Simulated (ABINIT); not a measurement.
CaF2 (Fluorite), treated twice.

```xyz
3
Lattice="0.0000 2.7310 2.7310 2.7310 0.0000 2.7310 2.7310 2.7310 0.0000" Properties=species:S:1:pos:R:3 pbc="T T T"
Ca    0.0000    0.0000    0.0000
F     1.3655    1.3655    1.3655
F     4.0965    4.0965    4.0965
```

The cell and positions come from the Crystallography Open Database and are kept as given unless a step says otherwise.

The first (ABINIT, G0W0 on PBE, norm-conserving files, 4×4×4 mesh, 118 bands, screening to 163.3 eV, Godby-Needs plasmon pole) moved the gap on the mesh from 7.33 eV to 10.27 eV.

What gap does the second give (ABINIT, evGW0 on PBE, norm-conserving files, 4×4×4 mesh, 118 bands, screening to 163.3 eV, Godby-Needs plasmon pole, carried to self-consistency)?

10.78 eV, that is +0.51 eV from the first. Updating the levels in G widens the gap a little.

The 4×4×4 mesh is coarse for this cell, which bears on the long-range parts of exchange and screening.

Wall times in the study that this comes from, which may hold more runs than are used here (ABINIT, PBE, CaF2, 3 atoms, cutoff 36 Ha), all on 8 MPI ranks of Intel Xeon 6975P-C (Granite Rapids), shared host:

| run | k-mesh | bands | screening cutoff | frequencies | runs | wall time |
| --- | --- | --- | --- | --- | --- | --- |
| SCF | 6×6×6 | – | – | – | 1 | 4.2 s |
| states at fixed density | 4×4×4 | 126 | – | – | 1 | 13 s |
| screening | 4×4×4 | 118 | 6 Ha | plasmon pole | 1 | 11 s |
| G0W0 self-energy | 4×4×4 | 118 | 6 Ha | plasmon pole | 1 | 4.3 s |
| evGW0 self-energy, one cycle | 4×4×4 | 118 | 6 Ha | plasmon pole | 3 | 38 to 39 s each |

Each time is that of one step. Some steps read the files of earlier runs, which need not all be listed here.

[Paths, hosts, dates, memory and timing lines, banners, echoed tables and standing remarks are left out of the program output.]

[Logs are printed without paths, hosts, clocks, repeated set-up lines and the standing remarks that a program may print on its own settings, such as how far it seeks lower states.]

[Runs of the session that timed out or met a known fault of the program may be left out.]

[Hosts, paths, dates, database ids (printed as entryN), source tags and the programs' standing remarks are cut or masked in the printed files.]

[G0W0 gaps are taken among the corrected bands and points alone; a level outside them can change the order at an edge.]

[Where the unnamed code stands beside ABINIT at settings called matched, ABINIT's density can come from a denser mesh and the files from another edition; pairs whose starting gaps differed by over 0.03 eV were left out, so agreement reads better than it is.]
